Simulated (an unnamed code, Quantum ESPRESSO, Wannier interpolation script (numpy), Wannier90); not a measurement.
# Do two codes agree on the Hall response of FeB?, part 2 of 3

The same cell of FeB goes through two programs. Which numbers are robust?

unnamed code, and Quantum ESPRESSO with Wannier90; PBE, plane waves, spinors with spin–orbit coupling; Wannier interpolation.

So far. Step 4 (Berry-phase sums): On the meshes from coarse to fine the spin Hall component z:xy at 300 K reads -80, -62 and -66 (hbar/e) S/cm. The last step changes it by about 6 %.

**5. The state with spin–orbit coupling, Quantum ESPRESSO**

Level of this step: PBE plane-wave DFT on spinors with spin-orbit coupling, PseudoDojo norm-conserving fully relativistic potentials (Quantum ESPRESSO).

The second program starts from the same cell and the same pattern of moments (typed as fractions of the valence charge, somewhat larger).

Starting order: parallel moments, majority spin along (0.00, 0.00, 1.00).

File scf.in:

```
&control
  calculation = 'scf', prefix = 'w', outdir = './tmp', pseudo_dir = './pseudo'
/
&system
  ibrav = 0, nat = 4, ntyp = 2
  ecutwfc = 77
  occupations = 'smearing', smearing = 'fd', degauss = 0.003675
  nbnd = 71
  noncolin = .true., lspinorb = .true.
  starting_magnetization(1) = 0.262, angle1(1) = 0.0000, angle2(1) = 0.0000
/
&electrons
  conv_thr = 1e-09, mixing_beta = 0.4, mixing_mode = 'plain', electron_maxstep = 100
/
CELL_PARAMETERS angstrom
 1.45245122 -3.79189529 0.00000000
 1.45245122 3.79189529 0.00000000
 0.00000000 0.00000000 2.92077102
ATOMIC_SPECIES
 Fe 1.0 Fe.upf
 B 1.0 B.upf
ATOMIC_POSITIONS crystal
 Fe 0.85423014 0.14576986 0.75000000
 Fe 0.14576986 0.85423014 0.25000000
 B 0.56660974 0.43339026 0.75000000
 B 0.43339026 0.56660974 0.25000000
K_POINTS automatic
 8 8 7 0 0 0
```

Started as:

```sh
$ OMP_NUM_THREADS=1 mpirun -n 4 pw.x -nk 4 -in scf.in > scf.out
```

Output:

```text
[excerpt: banner, timings and solver notes left out]
Program PWSCF v.7.5 starts
     bravais-lattice index     =            0
     lattice parameter (alat)  =       7.6733  a.u.
     unit-cell volume          =     217.1111 (a.u.)^3
     number of atoms/cell      =            4
     number of atomic types    =            2
     number of electrons       =        38.00
     number of Kohn-Sham states=           71
[...]
Called by *egterg:
     Called by h_psi:
     General routines
     Parallel routines
=------------------------------------------------------------------------------=
   JOB DONE.
=------------------------------------------------------------------------------=
=------------------------------------------------------------------------------=
   JOB DONE.
=------------------------------------------------------------------------------=
[key lines of the parts left out:]
total magnetization       =     0.00     0.00     3.24 Bohr mag/cell
!    total energy              =    -513.15039531 Ry
the Fermi energy is    18.4560 ev
convergence has been achieved in  13 iterations
```

This step gave:

```
Fermi energy           : 18.46 eV
magnetization          : 0, 0, 3.24 μB
absolute magnetization : 3.62 μB
```

The run ends ferromagnetic, in the typed pattern.

**6. States on the Wannier mesh**

This interface needs every point of a uniform mesh, without symmetry, and many empty states for the outer window.

File nscf.in:

```
&control
  calculation = 'nscf', prefix = 'w', outdir = './tmp', pseudo_dir = './pseudo', verbosity = 'low'
/
&system
  ibrav = 0, nat = 4, ntyp = 2
  ecutwfc = 77
  occupations = 'smearing', smearing = 'fd', degauss = 0.003675
  nbnd = 122
  noncolin = .true., lspinorb = .true.
  starting_magnetization(1) = 0.262, angle1(1) = 0.0000, angle2(1) = 0.0000
  nosym = .true., noinv = .true.
/
&electrons
  conv_thr = 1e-09, mixing_beta = 0.4, mixing_mode = 'plain', electron_maxstep = 100, diago_full_acc = .true.
/
CELL_PARAMETERS angstrom
 1.45245122 -3.79189529 0.00000000
 1.45245122 3.79189529 0.00000000
 0.00000000 0.00000000 2.92077102
ATOMIC_SPECIES
 Fe 1.0 Fe.upf
 B 1.0 B.upf
ATOMIC_POSITIONS crystal
 Fe 0.85423014 0.14576986 0.75000000
 Fe 0.14576986 0.85423014 0.25000000
 B 0.56660974 0.43339026 0.75000000
 B 0.43339026 0.56660974 0.25000000
K_POINTS crystal
125
 0.0000000000 0.0000000000 0.0000000000 0.00800000
 0.0000000000 0.0000000000 0.2000000000 0.00800000
 0.0000000000 0.0000000000 0.4000000000 0.00800000
 ... (the rest of the uniform mesh)
```

Started as:

```sh
$ OMP_NUM_THREADS=1 mpirun -n 4 pw.x -nk 4 -in nscf.in > nscf.out
```

Output:

```text
[excerpt: banner, timings and solver notes left out]
[banner, memory and clock lines left out]
     bravais-lattice index     =            0
     lattice parameter (alat)  =       7.6733  a.u.
     unit-cell volume          =     217.1111 (a.u.)^3
     number of atoms/cell      =            4
     number of atomic types    =            2
     number of electrons       =        38.00
     number of Kohn-Sham states=          122
     kinetic-energy cutoff     =      77.0000  Ry
     charge density cutoff     =     308.0000  Ry
[...]
new r_m :   0.1804 (alat units)  1.3843 (a.u.) for type    2
     The potential is recalculated from file :
     ./tmp/w.save/charge-density
     Starting wfcs are   56 randomized atomic wfcs +   66 random wfcs
     Band Structure Calculation
     End of band structure calculation
     Number of k-points >= 100: set verbosity='high' to print the bands.
     the Fermi energy is    18.4517 ev
     (compare with:    18.4560 eV, computed in scf)
     XML data file, pseudopotentials, collected wavefunctions
```

**7. The interface to Wannier90**

Overlaps between neighbouring points give spreads and the position operator; the spin matrices serve the spin current.

File pw2wan.in:

```
&inputpp
  outdir = './tmp', prefix = 'w', seedname = 'w'
  write_mmn = .true., write_amn = .true., write_spn = .true., spn_formatted = .true.
/
```

Started as:

```sh
$ OMP_NUM_THREADS=1 mpirun -n 4 pw2wannier90.x -in pw2wan.in > pw2wannier90.out
```

Output:

```text
[excerpt: banner, timings and solver notes left out]
[banner, memory and clock lines left out]
     Reading nscf_save data
     ./tmp/w.save/
     IMPORTANT: XC functional enforced from input :
     Exchange-correlation= PBE
                           (   1   4   3   4   0   0   0)
     Any further DFT definition will be discarded
     Please, verify this is what you really want
     Reading collected, re-writing distributed wavefunctions
      Spin CASE ( non-collinear )
  Wannier mode is: standalone
  -----------------
  *** Reading nnkp
  -----------------
[...]
0.357698   -0.661586    0.539478  1  1  1    1.000000
[... cut ...]
  *** Compute  A projections
  Number of local k points =      125
  AMN calculated
  ---------------
  *** Compute  M
  ---------------
  Number of local k points =      125
  MMN calculated
  ------------------
  *** Compute  Spin
  ------------------
  Number of local k points =      125
  SPIN calculated
  *** Orbital terms are not computed
  *** SHC terms are not computed
  ----------------
  *** Write bands
  ----------------
  *** Plot info is not printed
  *** Parity info is not printed
  ------------
  *** Stop pp
  ------------
     Internal routines:
     Internal routines:
```

**8. Wannier90**

The subspace is chosen for smoothness across the zone with the frozen states kept; with no localisation steps the functions are the projections of the trial orbitals on that subspace.

File w.win:

```
num_wann = 52
num_bands = 106
exclude_bands = 1-16
dis_win_max = 70.07
dis_froz_max = 21.46
dis_num_iter = 100
dis_conv_tol = 1e-7
dis_mix_ratio = 0.8
num_iter = 0
conv_tol = 1e-6
conv_window = 4
num_print_cycles = 50
guiding_centres = true
spinors = true
spn_formatted = true
write_u_matrices = true
begin projections
f=0.854230,0.145770,0.750000:s;p;d
f=0.145770,0.854230,0.250000:s;p;d
f=0.566610,0.433390,0.750000:s;p
f=0.433390,0.566610,0.250000:s;p
end projections
begin unit_cell_cart
ang
 1.45245122 -3.79189529 0.00000000
 1.45245122 3.79189529 0.00000000
 0.00000000 0.00000000 2.92077102
end unit_cell_cart
begin atoms_frac
Fe 0.85423014 0.14576986 0.75000000
Fe 0.14576986 0.85423014 0.25000000
B 0.56660974 0.43339026 0.75000000
B 0.43339026 0.56660974 0.25000000
end atoms_frac
mp_grid = 5 5 5
begin kpoints
 0.0000000000 0.0000000000 0.0000000000
 0.0000000000 0.0000000000 0.2000000000
 0.0000000000 0.0000000000 0.4000000000
 ... (the rest of the uniform mesh)
end kpoints
```

Started as:

```sh
$ OMP_NUM_THREADS=1 mpirun -n 4 wannier90.x w > wannier90.out
```

Output:

```text
[excerpt: banners, tables of k-points and intermediate centres left out]
                                    SYSTEM
                                    ------
                              Lattice Vectors (Ang)
                    a_1     1.452451  -3.791895   0.000000
                    a_2     1.452451   3.791895   0.000000
                    a_3     0.000000   0.000000   2.920771
                   Unit Cell Volume:      32.17254  (Ang^3)
                        Reciprocal-Space Vectors (Ang^-1)
                    b_1     2.162959  -0.828502   0.000000
[...]
 All done: wannier90 exiting
```

Wannier90's subspace iteration was stopped at its cap, which is common practice; the check of the interpolation is the first test of the model.

Read from the output:

```
gauge-invariant spread : 25.75 Å²
diagonal spread        : 0.003260 Å²
off-diagonal spread    : 21.45 Å²
total spread           : 47.20 Å²
```

Interpolated by postw90 (geninterp) along a path through the zone, the model misses the run's bands near the Fermi energy by 7.9 meV r.m.s. (63 meV at most).

(Continued in part 3 of 3.)

[Logs and program files are shortened in this print: banners, set-up blocks, solver, clock and traceback lines can be left out without a mark of their own.]

[Logs are printed without paths, hosts, clocks, repeated set-up lines and the standing remarks that a program may print on its own settings, such as how far it seeks lower states.]

[Hosts, paths, dates, database ids (printed as entryN), source tags and the programs' standing remarks are cut or masked in the printed files.]

[Where a cell is said to come from a database of computed structures, the database is the Materials Project.]

[Lattice constants of own cells that a recipe calls measured were typed without a cited source.]
